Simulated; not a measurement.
# AlN (F-43m): stress along the axis against strain, fitted and tested on a withheld row

System: AlN (F-43m), 1 N and 1 Al in the cell. From the study “AlN (F-43m) under uniaxial strain along [110]”.

Method: DFT LDA, scalar-relativistic, plane waves, PAW; PAW set soft_1. Settings shared by all rows: cutoff 420 eV. The PAW files were made for PBE; the program adapts parts of them to the functional of the run, but their partial waves stay those of PBE, an approximation that was not tested in this session. Only the zone centre was solved, so an instability at another wavevector cannot show here.

Stress is positive in compression; energies are extrapolated to zero smearing, and E0 is that at rest; the edges not held and the atoms are relaxed in each cell.

The table, with one value held back:

| strain (%) | stress along the axis (GPa) |
| --- | --- |
| -4 | 14.61 |
| -3 | ? |
| -2 | 6.86 |
| -1 | 3.33 |
| 0 | 0.00 |
| 1 | -3.12 |
| 2 | -6.05 |
| 3 | -8.79 |
| 4 | -11.34 |

Q: What stress along the axis should the row at strain = -3 % hold? Fit a suitable law to the other rows.

**Law.** Hooke's law makes the stress proportional to the strain at first, and higher-order elasticity bends the line, so a cubic is fitted; stress is positive in compression. In symbols, σ = c0 + c1 x + c2 x² + c3 x³, x in %, with stress along the axis in GPa.

**Fit.** Least squares on 8 rows gives c0 = -3.1898e-4, c1 = -3.2233, c2 = 0.1021 and c3 = -0.0012852.

| strain (%) | computed | fit | computed − fit |
| --- | --- | --- | --- |
| -4 | 14.61 | 14.609 | 0.001 |
| -2 | 6.86 | 6.865 | -0.005 |
| -1 | 3.33 | 3.326 | 0.004 |
| 0 | 0.00 | 0.000 | 0.000 |
| 1 | -3.12 | -3.123 | 0.003 |
| 2 | -6.05 | -6.049 | -0.001 |
| 3 | -8.79 | -8.786 | -0.004 |
| 4 | -11.34 | -11.342 | 0.002 |

The slope at zero strain gives a Young’s modulus of −100 c1 = 322 GPa along [110].

**Prediction.** At strain = -3 % the law predicts 10.623 GPa. The computed value is 10.62 GPa, within one unit of its last digit of the prediction. The row lies between fitted rows, so this is an interpolation. The miss is of the size of the rounding of the printed values.

Wall times in the study that this comes from, which may hold more runs than are used here (LDA, AlN, 2 atoms, cutoff 420 eV), all on 4 threads of Arm Neoverse V2, shared host:

| run | k-mesh | runs | wall time |
| --- | --- | --- | --- |
| cell relaxation | 10×10×10 | 1 | 1.2 s |
| cell relaxation | 12×12×12 | 9 | 1.5 to 9.4 s each |
| DFPT phonons | 12×12×12 | 9 | 4.6 to 6.6 s each |

[Hosts, paths, dates, database ids (printed as entryN), source tags and the programs' standing remarks are cut or masked in the printed files.]
